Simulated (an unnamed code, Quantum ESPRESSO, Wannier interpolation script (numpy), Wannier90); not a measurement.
# WC in the unnamed code and in Quantum ESPRESSO with Wannier90, part 2 of 2

The same cell of WC goes through two programs. Which numbers are robust?

unnamed code, and Quantum ESPRESSO with Wannier90; PBE, plane waves, spinors with spin–orbit coupling; Wannier interpolation.

So far. Step 4 (Berry-phase sums): On the meshes from coarse to fine the spin Hall component z:xy at 100 K reads -132, -81 and -96 (hbar/e) S/cm. The last step changes it by about 16 %, so the sum is not converged. Step 5 (The state with spin–orbit coupling, Quantum ESPRESSO): The run, held to time reversal, converged; its Fermi energy lies at 20.67 eV on this program's zero.

### 9. Berry-phase sums

Level of this step: Wannier interpolation of PBE plane-wave DFT on spinors with spin-orbit coupling, PseudoDojo norm-conserving fully relativistic potentials; rigid bands, intrinsic parts (Wannier interpolation script (numpy)).

The same sums are made on Wannier90's model.

A script takes Wannier90's subspace and gauge as they are, with no iterations of its own, and reads the exact spin matrices. Pairs of states closer than 0.02 eV are damped in the spin and orbital sums (the key broadening serves the optics alone). Meshes are rounded to multiples of the Wannier mesh, and the results are averaged over the point group, which imposes its zeros and equalities. The key l_leaves_out drops the listed p shells from the orbital operator. 

File berry.in:

```
seed = w
model = wannier90
reduce_mesh = true
fermi_energy = 20.66551
temperature = 100
threads = 2
electrons = 10
meshes = 30 30 30  65 65 65  95 95 95
outer_window = 5.9 64.59
frozen_window = 5.9 23.67
l_leaves_out = 2  # p shells of the metals
broadening = 0.05
plane = -0.0 -0.5 -0.5  0 1 0  0 0 1
plane_points = 61
node_window = 0.2
node_mesh = 14
```

Launch:

```bash
$ python berry.py berry.in
```

Output:

```text
Wannier interpolation of Berry-phase quantities

 bands 54, functions 26, k-points 125 (5 5 5), neighbours 8
 states in the outer window: 46 to 53; frozen: 10 to 14
 subspace: Omega_I = 18.5738 A^2 [...]; least singular value of the projections 5.22e-02; [...]; share on the trial orbitals 0.9760
 total spread 23.2211 A^2
   n      centre (A)                     spread (A^2)
   1    0.3946   -0.3999   -0.4401     1.0795
   2    0.3373   -0.4503    0.3938     1.0906
   3    0.3991   -0.3751    0.4580     1.0760
   4    0.3585   -0.3822   -0.4638     1.0800
   5   -0.4881   -0.2801   -0.4535     1.0713
   6   -0.4963   -0.2783    0.4409     1.0705
[...]
sums are averaged over 24 operations of the point group (12 with time reversal)
 Fermi level of the model for 10 electrons at 100 K: 20.5909 eV (-75 meV from the typed one)
 model ready after 10 s

 anomalous Hall conductivity at the Fermi level (S/cm)
   mesh            T = 0: yz          zx          xy    |  T: yz          zx          xy       seconds   points summed
   30   30   30          0.0         0.0         0.0  |         0.0         0.0         0.0      18.4     27000
   65   65   65          0.0         0.0         0.0  |         0.0         0.0         0.0      12.7     18375
   95   95   95          0.0         0.0         0.0  |         0.0         0.0         0.0      34.0     50000
 mesh 30 30 30: spin Hall z:xy x:yz y:zx    -143.9    -194.1      47.9; orbital    2875.1    2113.9    1993.5; Nernst   0.000   0.000   0.000
 mesh 65 65 65: spin Hall z:xy x:yz y:zx    -102.0    -115.8      48.8; orbital    2881.1    2110.8    1998.2; Nernst   0.000   0.000   0.000
 mesh 95 95 95: spin Hall z:xy x:yz y:zx    -112.2    -131.7      67.3; orbital    2878.4    2109.7    1995.1; Nernst   0.000   0.000   0.000
 largest part removed by the averaging on the shifted mesh 30 30 30 (noise of model and mesh): ahc 1, shc 47, ohc 14

 at the Fermi level, T = 100 K: states below 10.000, density of states 0.280 /eV a cell
[...]
plasma energies xx yy zz (eV):    2.942    2.942    3.008
[...]
spin Hall conductivity ((hbar/e) S/cm); rows current, columns field
   x         0.0        0.0        0.0
             0.0        0.0     -131.7
             0.0      -67.3        0.0
   y         0.0        0.0      131.7
             0.0        0.0        0.0
            67.3        0.0        0.0
   z         0.0     -112.2        0.0
           112.2        0.0        0.0
             0.0        0.0        0.0
 orbital (atom-centred) Hall conductivity ((hbar/e) S/cm); rows current, columns field
   x         0.0        0.0        0.0
             0.0        0.0     2109.7
             0.0    -1995.1        0.0
   y         0.0        0.0    -2109.7
             0.0        0.0        0.0
          1995.1        0.0        0.0
   z         0.0     2878.4        0.0
         -2878.4        0.0        0.0
             0.0        0.0        0.0
[...]
curvature map on 61 x 61 points: largest |Omega| x y z (A^2)       18.8        5.1        8.2

 touching points of neighbouring bands within 0.2 eV: 9 found (1 s; the search isn't exhaustive)
    k (fractional)              lower band  E-EF (eV)  Chern number
   0.0248   0.0275  -0.0136        9      -0.177 line or unresolved
   0.0054   0.0027  -0.3415       10      -0.081 line or unresolved
  -0.0011  -0.0027   0.3600       10      -0.150 line or unresolved
  -0.0822   0.0944  -0.4976       11      -0.193 line or unresolved
   0.0006   0.4317  -0.4997        9      -0.143 line or unresolved
  -0.4536   0.4552   0.4999        9       0.095 line or unresolved
   0.4361  -0.4363  -0.4996        9      -0.093 line or unresolved
  -0.3337  -0.3317  -0.0525        9       0.020       -1
   0.3345   0.3330  -0.0562        9      -0.014       +1

 done after 80 s
```

Run time: 80 s. Hardware: 2 threads of Arm Neoverse V1, shared host; peak memory 0.37 GiB; 2.5 min of CPU time.

Counting electrons on the dense mesh moves the Fermi energy by -75 meV from the typed one; the mesh and smearing of the self-consistent run and the miss of the model all enter. All sums of the script use the moved value.

The model follows the run's bands within 1.5 eV of the Fermi energy to 16 meV r.m.s. and 84 meV at worst, inside the 50 and 400 meV that were set as limits.

On the meshes from coarse to fine the spin Hall component z:xy at 100 K reads -144, -102 and -112 (hbar/e) S/cm. The last step changes it by about 9 %.

### 10. The two chains compared

Potentials: norm-conserving in the unnamed code, norm-conserving in Quantum ESPRESSO (the same PseudoDojo files). Cutoffs 890 and 952.4 eV, self-consistent meshes 8×8×7 and 8×8×7, smearing 0.05 and 0.05 eV.

```
                                              quantity  unnamed  Quantum ESPRESSO
                spin Hall conductivity ((hbar/e) S/cm)      -96              -112
miss along the path near the Fermi energy, r.m.s. (eV)  0.02351            0.0162
```

The runs together, line z:xy. Spin Hall conductivity, z:xy against shift of the Fermi energy, zero at the neutral filling; values in (hbar/e) S/cm:

```
shift of the Fermi energy (eV)  unnamed  Quantum ESPRESSO
                         -1.50    -269              -274
                         -1.35    -236              -250
                         -1.20    -260              -272
                         -1.05    -340              -350
                         -0.95    -518              -487
                         -0.80    -677              -694
                         -0.65    -687              -711
                         -0.50    -671              -689
                         -0.35    -703              -711
                         -0.20    -350              -384
                         -0.05    -145              -163
                          0.00   -96.5              -112
                          0.05   -63.7             -74.5
                          0.20    30.2              15.4
                          0.35     108              93.8
                          0.50     186               174
                          0.65     160               155
                          0.80     104               101
                          0.95    77.1              73.8
                          1.05     104               118
                          1.20     144               148
                          1.35     170               173
                          1.50     192               180
```

### 11. Outcome

| Quantity | Value |
| --- | --- |
| spin Hall conductivity, the unnamed code | -96 (hbar/e) S/cm |
| spin Hall conductivity, Quantum ESPRESSO | -112 (hbar/e) S/cm |

What this shows: The spin Hall conductivities, -96 and -112, differ by 14 % of the larger, about the size of the last mesh step (16). In doubt for the unnamed code: the spin Hall value (not converged in the mesh). In doubt for Quantum ESPRESSO: the spin Hall value (not converged in the mesh). Over the scan the two curves (z:xy) lie furthest apart at a shift of -0.25 eV (-480 against -534), which is 7.6 % of the larger curve's peak. Both models are summed by one script on like meshes, so this tests the states and the Wannier functions, not the sum. The spin operators differ too: projected for the unnamed code, exact for Quantum ESPRESSO. postw90, at 0 K, on coarse meshes and at the typed Fermi energy (+75 meV from the one used above), gives a spin Hall component z:xy of 8.9 on 20×20×20; sums at 0 K on such meshes scatter, so these are rough checks. The orbital Hall values in the logs, 2929 and 2878, use the same shells but different trial orbitals. Only the intrinsic part is computed; wherever there are carriers, scattering adds side-jump and skew parts of either sign.

[Logs and program files are shortened in this print: banners, set-up blocks, solver, clock and traceback lines can be left out without a mark of their own.]

[Logs are printed without paths, hosts, clocks, repeated set-up lines and the standing remarks that a program may print on its own settings, such as how far it seeks lower states.]

[Hosts, paths, dates, database ids (printed as entryN), source tags and the programs' standing remarks are cut or masked in the printed files.]

[Where a cell is said to come from a database of computed structures, the database is the Materials Project.]

[Lattice constants of own cells that a recipe calls measured were typed without a cited source.]

[This study's Quantum ESPRESSO runs used version 7.5.]
